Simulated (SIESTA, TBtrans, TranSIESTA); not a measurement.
# 4,4'-diaminoazobenzene between adatoms on two Au(111) faces, 3 x 3 cell (partly relaxed at zero bias, lead layers held): electron transport, part 4 of 5

The experiment to be met: conductance 7.4e-4 G₀ at 300 K (scanning-tunnelling-microscope break junction, peak of the conductance histogram; Amine-Linked Single Molecule Circuits: Systematic Trends Across Molecular Families (2008), arxiv:0803.0582). Aim: how much does the transmission of 4,4'-diaminoazobenzene between adatoms on two Au(111) faces, 3 x 3 cell (partly relaxed at zero bias, lead layers held) hang on the level of theory, and what does each level cost? The current runs along the third cell vector; the first and last atoms are layers of the leads.

SIESTA 5.4.2, TBtrans 5.4.2 and TranSIESTA 5.4.2; PBE, numerical atomic orbitals (DZP, SZP on the leads), PseudoDojo norm-conserving files converted to PSML; other levels are named step by step (the session's first sound run).

So far, conductance (G₀): step 5 (T(E) at 0 V, 102 atoms, case PBE, DZP, SZP on leads …) 0.00391; step 7 (38 atoms, case leads gold chains, as built) 0.0149; step 9 (case basis SZ, basis lead SZ) 0.425.

### Step 11. Transmission at zero bias, 102 atoms, case functional LDA

This step: LDA, numerical atomic orbitals (DZP, SZP on the leads), PseudoDojo norm-conserving files converted to PSML; Hamiltonian of the periodic cell between leads' self-energies (TBtrans 5.4.2).

Contents of TBT.fdf:

```
TS.Voltage 0 eV
TBT.HS DEV.TSHS
%block TBT.k
  4 0 0 0.0
  0 4 0 0.0
  0 0 1 0.0
%endblock TBT.k
%block TBT.Contour.line
  from -1.02 eV to 1.02 eV
  delta 0.04 eV
  method mid-rule
%endblock TBT.Contour.line
TBT.T.Bulk true
TBT.DOS.Gf true
TBT.T.Eig 3
TBT.Elecs.Eta 0.0001 eV
%include DEV.fdf
```

On the command line:

```console
$ OMP_NUM_THREADS=1 mpirun -n 8 tbtrans TBT.fdf > lda.tbt0.out
```

What it wrote:

```text
[set-up: chosen lines alone; mixer, timer, moment and ruler lines and repeats of a warning are left out throughout]
                           *  WELCOME TO TBtrans  *
reinit: Reading from file TBT.fdf
reinit: System Label: DEV
tbt: Number of transport k-points = 10
tbt: Electronic temperature (reference)             =  300.0000 K
tbt: No applied bias
tbt:           >> Electrodes <<
tbt: >> Left
tbt:   Chemical shift                               =    0.000000 eV
tbt:   Electronic temperature                       =  300.000000 K
[...]
tbt:   Electronic temperature                       =  300.000000 K
tbt:   Electrode self-energy imaginary Eta          =  0.1000E-03 eV
ts:              >> TBtrans contour <<
 Left principal cell is perfect!
 Right principal cell is perfect!
Region (48): [A]-device
  [ 28 -- 75 ]
  [ 1 -- 27 ]
  [ 28 -- 36 ]
  [ 76 -- 102 ]
  [ 58 -- 75 ]
Region (4): [TRI] device region
tbt: [memory] sum of electrode and sparse: 30.007 MB
tbt: Estimated file size of DEV.TBT.nc: 2.418 MB
[...]
Currents (ensure entire Fermi function window):
Left -> Right, V [V] / I [A]:  0.00000     V /  0.00000     A
Left -> Right, V [V] / P [W]:  0.00000     V /  0.00000     W
```

Elapsed: 8.6 min, on 8 MPI ranks of Arm Neoverse N1, shared host; peak memory 0.81 GiB.

One spin. Table of transmission by energy, zero at the Fermi level:

```csv
energy (eV),transmission
-1.000,0.0108
-0.920,0.00722
-0.880,0.00612
-0.800,0.00463
-0.720,0.00374
-0.640,0.00344
-0.600,0.00339
-0.520,0.00332
-0.440,0.00284
-0.360,0.00253
-0.320,0.00253
-0.240,0.00267
-0.160,0.00291
-0.120,0.00307
-0.040,0.00358
0.000,0.00390
0.040,0.00438
0.120,0.00633
0.160,0.00859
0.240,0.00657
0.320,0.00896
0.360,0.0122
0.440,0.0310
0.520,0.209
0.560,0.971
0.600,0.181
0.640,0.0581
0.720,0.0159
0.800,0.00731
0.880,0.00428
0.920,0.00346
1.000,0.00245
```

The conductance is 0.00402 G0, 2.7 % over that of the case PBE, DZP, SZP on leads, periodic. At the Fermi level one eigenchannel carries it, with T = 0.0039 (means over the transverse mesh). The thermopower is negative, since T(E) rises through the Fermi level.

### Step 12. Transmission at zero bias, 102 atoms, case transverse k mesh 1×1

This step: PBE, numerical atomic orbitals (DZP, SZP on the leads), PseudoDojo norm-conserving files converted to PSML; Hamiltonian of the periodic cell between leads' self-energies (TBtrans 5.4.2).

Changed here: transverse k mesh 1×1. Tunnelling and scattering vary across the zone, so the transverse mesh is tested.

TBT.fdf, as its differences from that of step 11:

```diff
@@ -3,4 +3,4 @@
 %block TBT.k
-  4 0 0 0.0
-  0 4 0 0.0
+  1 0 0 0.0
+  0 1 0 0.0
   0 0 1 0.0
```

On the command line:

```console
$ OMP_NUM_THREADS=1 mpirun -n 8 tbtrans TBT.fdf > gamma.tbt0.out
```

What it wrote:

```text
[set-up: chosen lines alone; mixer, timer, moment and ruler lines and repeats of a warning are left out throughout]
                           *  WELCOME TO TBtrans  *
reinit: Reading from file TBT.fdf
reinit: System Label: DEV
tbt: Number of transport k-points = 1
tbt: Electronic temperature (reference)             =  300.0000 K
tbt: No applied bias
tbt:           >> Electrodes <<
tbt: >> Left
tbt:   Chemical shift                               =    0.000000 eV
tbt:   Electronic temperature                       =  300.000000 K
[...]
tbt:   Electronic temperature                       =  300.000000 K
tbt:   Electrode self-energy imaginary Eta          =  0.1000E-03 eV
ts:              >> TBtrans contour <<
 Left principal cell is perfect!
 Right principal cell is perfect!
Region (48): [A]-device
  [ 28 -- 75 ]
  [ 1 -- 27 ]
  [ 28 -- 36 ]
  [ 76 -- 102 ]
  [ 58 -- 75 ]
Region (4): [TRI] device region
tbt: [memory] sum of electrode and sparse: 30.013 MB
tbt: Estimated file size of DEV.TBT.nc: 259.203 kB
[...]
Currents (ensure entire Fermi function window):
Left -> Right, V [V] / I [A]:  0.00000     V /  0.00000     A
Left -> Right, V [V] / P [W]:  0.00000     V /  0.00000     W
```

Run time: 51 s. Hardware: 8 MPI ranks; peak memory 0.8 GiB.

One spin. The transmission by energy, zero at the Fermi level:

```csv
energy (eV),transmission
-1.000,0.00930
-0.920,0.00701
-0.880,0.00624
-0.800,0.00520
-0.720,0.00463
-0.640,0.00576
-0.600,0.00732
-0.520,0.0104
-0.440,0.00791
-0.360,0.00266
-0.320,0.00149
-0.240,6.6e-4
-0.160,4.8e-4
-0.120,4.6e-4
-0.040,5.1e-4
0.000,5.6e-4
0.040,6.4e-4
0.120,8.9e-4
0.160,0.00110
0.240,0.00182
0.320,0.00365
0.360,0.00582
0.440,0.0254
0.520,0.792
0.600,0.0205
0.640,0.00993
0.720,0.00400
0.800,0.00226
0.880,0.00153
0.920,0.00131
1.000,0.00104
```

The conductance is 5.8e-4 G0, 0.15 times that of the case PBE, DZP, SZP on leads, periodic. At the Fermi level one eigenchannel carries it, with T = 5.6e-4. The thermopower is negative, since T(E) rises through the Fermi level.

### Step 13. The junction at zero bias, 102 atoms

This step: PBE, numerical atomic orbitals (DZP, SZP on the leads), PseudoDojo norm-conserving files converted to PSML; open system by non-equilibrium Green functions (TranSIESTA 5.4.2).

Changed here: open boundaries. A periodic run needs no contour and no self-energies in its cycle; at zero bias it agrees with the open one where the leads screen well.

Contents of DEV.fdf:

```
SystemLabel DEV
NumberOfAtoms 102
NumberOfSpecies 4
%block ChemicalSpeciesLabel
  1 79 Au
  2 1 H
  3 7 N
  4 6 C
%endblock ChemicalSpeciesLabel
LatticeConstant 1.0 Ang
%block LatticeVectors
  8.845906 0.000000 0.000000
  4.422953 7.660779 0.000000
  0.000000 0.000000 35.361229
%endblock LatticeVectors
AtomicCoordinatesFormat Ang
%block AtomicCoordinatesAndAtomicSpecies
  0.000000 0.000000 1.203775 1
  1.474318 2.553593 1.203775 1
  2.948635 5.107186 1.203775 1
  2.948635 0.000000 1.203775 1
  4.422953 2.553593 1.203775 1
  5.897271 5.107186 1.203775 1
  5.897271 0.000000 1.203775 1
  7.371588 2.553593 1.203775 1
  8.845906 5.107186 1.203775 1
  1.474318 0.851198 3.611326 1
  2.948635 3.404791 3.611326 1
  4.422953 5.958384 3.611326 1
  4.422953 0.851198 3.611326 1
  5.897271 3.404791 3.611326 1
  7.371588 5.958384 3.611326 1
  7.371588 0.851198 3.611326 1
  8.845906 3.404791 3.611326 1
  10.320223 5.958384 3.611326 1
  2.948635 1.702395 6.018877 1
  4.422953 4.255988 6.018877 1
  5.897271 6.809581 6.018877 1
  5.897271 1.702395 6.018877 1
  7.371588 4.255988 6.018877 1
  8.845906 6.809581 6.018877 1
  8.845906 1.702395 6.018877 1
  10.320223 4.255988 6.018877 1
  11.794541 6.809581 6.018877 1
  4.421155 2.634849 8.052528 1
  3.500098 0.370452 9.018740 2
  5.161997 0.351481 9.283163 2
[... 66 atom lines left out ...]
  5.897271 1.702395 34.157454 1
  7.371588 4.255988 34.157454 1
  8.845906 6.809581 34.157454 1
  8.845906 1.702395 34.157454 1
  10.320223 4.255988 34.157454 1
  11.794541 6.809581 34.157454 1
%endblock AtomicCoordinatesAndAtomicSpecies
XC.Functional GGA
XC.Authors PBE
PAO.BasisSize DZP
PAO.EnergyShift 0.01 Ry
PAO.SplitNorm 0.15
Mesh.Cutoff 300 Ry
ElectronicTemperature 300 K
Spin non-polarized
MaxSCFIterations 200
SCF.MustConverge true
SCF.DM.Tolerance 0.002
SCF.H.Tolerance 0.03 eV
TS.SCF.DM.Tolerance 0.0001
TS.SCF.H.Tolerance 2.205e-04 Ry
SCF.Mixer.Method Pulay
SCF.Mixer.Weight 0.05
SCF.Mixer.History 10
WriteMullikenPop 1
%block PAO.BasisSizes
  Au SZP
%endblock PAO.BasisSizes
%block kgrid.MonkhorstPack
  4 0 0 0.0
  0 4 0 0.0
  0 0 2 0.0
%endblock kgrid.MonkhorstPack
%block TS.Elecs
  Left
  Right
%endblock TS.Elecs
%block TS.Elec.Left
  HS ELEC.TSHS
  chemical-potential Left
  semi-inf-direction -A3
  electrode-position 1
  bulk false
  Eta 0.0001 eV
  Out-of-core true
  tbt.Out-of-core false
%endblock TS.Elec.Left
%block TS.Elec.Right
  HS ELEC.TSHS
  chemical-potential Right
  semi-inf-direction +A3
  electrode-position end -1
  bulk false
  Eta 0.0001 eV
  Out-of-core true
  tbt.Out-of-core false
%endblock TS.Elec.Right
%block TS.ChemPots
  Left
  Right
%endblock TS.ChemPots
%block TS.ChemPot.Left
  mu V/2
  contour.eq
    begin
      C-Left
      T-Left
    end
%endblock TS.ChemPot.Left
%block TS.Contour.C-Left
  part circle
  from -130.0 eV + V/2 to -10 kT + V/2
  points 40
  method g-legendre
%endblock TS.Contour.C-Left
%block TS.Contour.T-Left
  part tail
  from prev to inf
  points 10
  method g-fermi
%endblock TS.Contour.T-Left
%block TS.ChemPot.Right
  mu -V/2
  contour.eq
    begin
      C-Right
      T-Right
    end
%endblock TS.ChemPot.Right
%block TS.Contour.C-Right
  part circle
  from -130.0 eV - V/2 to -10 kT - V/2
  points 40
  method g-legendre
%endblock TS.Contour.C-Right
%block TS.Contour.T-Right
  part tail
  from prev to inf
  points 10
  method g-fermi
%endblock TS.Contour.T-Right
TS.Elecs.Neglect.Principal true
TS.Contours.Eq.Pole 2.5 eV
%block TS.Contours.nEq
  neq
%endblock TS.Contours.nEq
%block TS.Contour.nEq.neq
  part line
  from -|V|/2 - 5 kT to |V|/2 + 5 kT
  delta 0.02 eV
  method mid-rule
%endblock TS.Contour.nEq.neq
SaveElectrostaticPotential true
DM.UseSaveDM true
SolutionMethod transiesta
TS.Voltage 0 eV
TS.SCF.dQ.Converge false
TS.Contours.nEq.Eta 0.005 eV
```

On the command line:

```console
$ OMP_NUM_THREADS=1 mpirun -n 8 siesta DEV.fdf > open.scf0.out
```

What it wrote:

```text
[the stored log is cut in its middle, and the cycles with open boundaries fall in the cut; a charge line ahead of the cut is that of the start]
[set-up: chosen lines alone; mixer, timer, moment and ruler lines and repeats of a warning are left out throughout]
                           *  WELCOME TO SIESTA  *
reinit: Reading from file DEV.fdf
reinit: System Label: DEV
Semicore shell(s) with  8 electrons included in the valence for Au
# WARNING: This information might be incomplete!
siesta: System type = bulk
initatomlists: Number of atoms, orbitals, and projectors:    102  1230  2038
redata: Spin configuration                          = none
redata: Mesh Cutoff                                 =   300.0000 Ry
redata: Max. number of SCF Iter                     =      200
Total number of electrons:  1486.000000
siesta: k-grid: Number of k-points = 23
Electrode: Left has very few k-points in the semi-infinite direction, at least 20 is recommended.
ts: Voltage                                         =    0.0000 Volts
ts: Electronic temperature                          =  300.000000 K
ts: Solution method                                 =    BTD
ts:           >> Electrodes <<
ts: >> Left
ts:   Semi-infinite direction for electrode         = negative wrt. E3
ts:   Chemical shift                                =    0.000000 eV
ts:   Electronic temperature                        =  300.000000 K
ts:   Bulk H, S in electrode region                 =    F
ts: >> Right
ts:   Semi-infinite direction for electrode         = positive wrt. E3
ts:   Chemical shift                                =    0.000000 eV
ts:   Electronic temperature                        =  300.000000 K
ts:   Bulk H, S in electrode region                 =    F
ts:            >> Residual contour <<
ts:    Number of poles                              =   16
ts:          >> Equilibrium contour <<
 Left principal cell is perfect!
 Right principal cell is perfect!
Attempting to read DM, EDM from TSDE file... Failed...
Attempting to read DM from file... Failed...
transiesta: Initialization run using siesta
InitMesh: MESH = 80 x 80 x 384 = 2457600
InitMesh: Mesh cutoff (required, used) =   300.000   301.395 Ry
[...]
iscf     Eharris(eV)        E_KS(eV)     FreeEng(eV)     dDmax    Ef(eV) dHmax(eV)
   scf:    1  -298217.332487  -300407.504985  -300407.571753  1.901989  0.080255197.204015
   scf:    2  -289287.601656  -298225.658577  -298225.776990  1.341628  2.670484328.704094
   scf:    3  -300857.162788  -301439.126562  -301439.193302  1.379618  0.099513 33.581128
   scf:    4  -301418.952259  -301463.015675  -301463.078566  0.047123  0.090352 32.689101
   scf:    5  -301502.050551  -301488.382412  -301488.452915  0.014739  0.010960 20.289697
   scf:    6  -301518.634584  -301504.430543  -301504.516508  0.027757 -0.336028 21.472409
   scf:    7  -301556.718560  -301540.416524  -301540.472270  0.085384 -1.760189 20.247768
   scf:    8  -301557.704803  -301549.704202  -301549.761061  0.056094 -2.106919 17.422250
   scf:    9  -301563.248993  -301558.926494  -301558.990159  0.079172 -2.431158  5.076402
   scf:   10  -301560.271305  -301560.197714  -301560.253229  0.036287 -2.765532  2.842037
   scf:   11  -301560.551828  -301560.501281  -301560.555001  0.006684 -2.818976  0.703294
   scf:   12  -301560.484237  -301560.515436  -301560.569241  0.005694 -2.811806  1.046016
   scf:   13  -301560.523764  -301560.525828  -301560.579759  0.002128 -2.836549  0.884212
   scf:   14  -301560.554962  -301560.547060  -301560.601138  0.001997 -2.853028  0.289013
   scf:   15  -301560.550580  -301560.549339  -301560.603526  0.000525 -2.853249  0.106248
   scf:   16  -301560.552124  -301560.551196  -301560.605492  0.002735 -2.861265  0.088523
   scf:   17  -301560.551521  -301560.551750  -301560.606017  0.000566 -2.860306  0.087043
   scf:   18  -301560.552519  -301560.552224  -301560.606616  0.001750 -2.867717  0.019345
SCF Convergence by DM+H criterion
max |DM_out - DM_in|         :     0.0017501089
max |H_out - H_in|      (eV) :     0.0193447829
SCF cycle converged after 18 iterations
[...]
*  WELCOME TO TRANSIESTA  *
[...]
[... cut ...]
[...]
Excess charge                [dQ]  : -2.72097E+00
[...]
siesta: Final energy (eV):
siesta:  Band Struct. =  -49103.979490
siesta:       Kinetic =   87450.264998
siesta:       Hartree = 1327599.730098
siesta:         Edftu =       0.000000
siesta:       Eso     =       0.000000
siesta:    Ext. field =       0.000000
siesta:         Exch. =  -50336.124282
siesta:         Corr. =   -3131.473419
siesta:     Bulk bias =       0.000000
siesta:   Exch.-corr. =  -53467.597701
siesta:  Ion-electron =-2752978.184309
siesta:       Ion-ion = 1089844.222251
siesta:       Ekinion =       0.000000
siesta: D3 dispersion =       0.000000
siesta:         Total = -301551.564663
ts:         E-dN  =       0.000000
ts:     Band Stru =  -49078.711994
ts:       Kinetic =   87404.494707
ts:      Ion-elec =-2752976.791109
ts:         Total = -301595.941754
siesta:         Fermi =      -2.867717
[...]
WARNING: BASIS_ENTHALPY and BASIS_HARRIS_ENTHALPY files are deprecated. They will be removed in future releases.
[...]
dhscf: Vacuum level (max, mean) =    3.279204    2.594678 eV
[...]
Job completed
Job completed
```

It took 37 min on 8 MPI ranks; peak memory 2.5 GiB.

The run finished with changed settings (negf = true); it serves as a test.

The cycle met its tolerances with 2.7 electrons missing, so this case is not a sound solution and its transmission is not used. The charge balance is the check that shows it.

(Continued in part 5 of 5.)

[Logs are printed without paths, hosts, clocks, repeated set-up lines and the standing remarks that a program may print on its own settings, such as how far it seeks lower states.]

[Hosts, paths, dates, database ids (printed as entryN), source tags and the programs' standing remarks are cut or masked in the printed files.]

[The hand estimate by Mott's formula is printed only where it lies within 25 % of the full integral.]
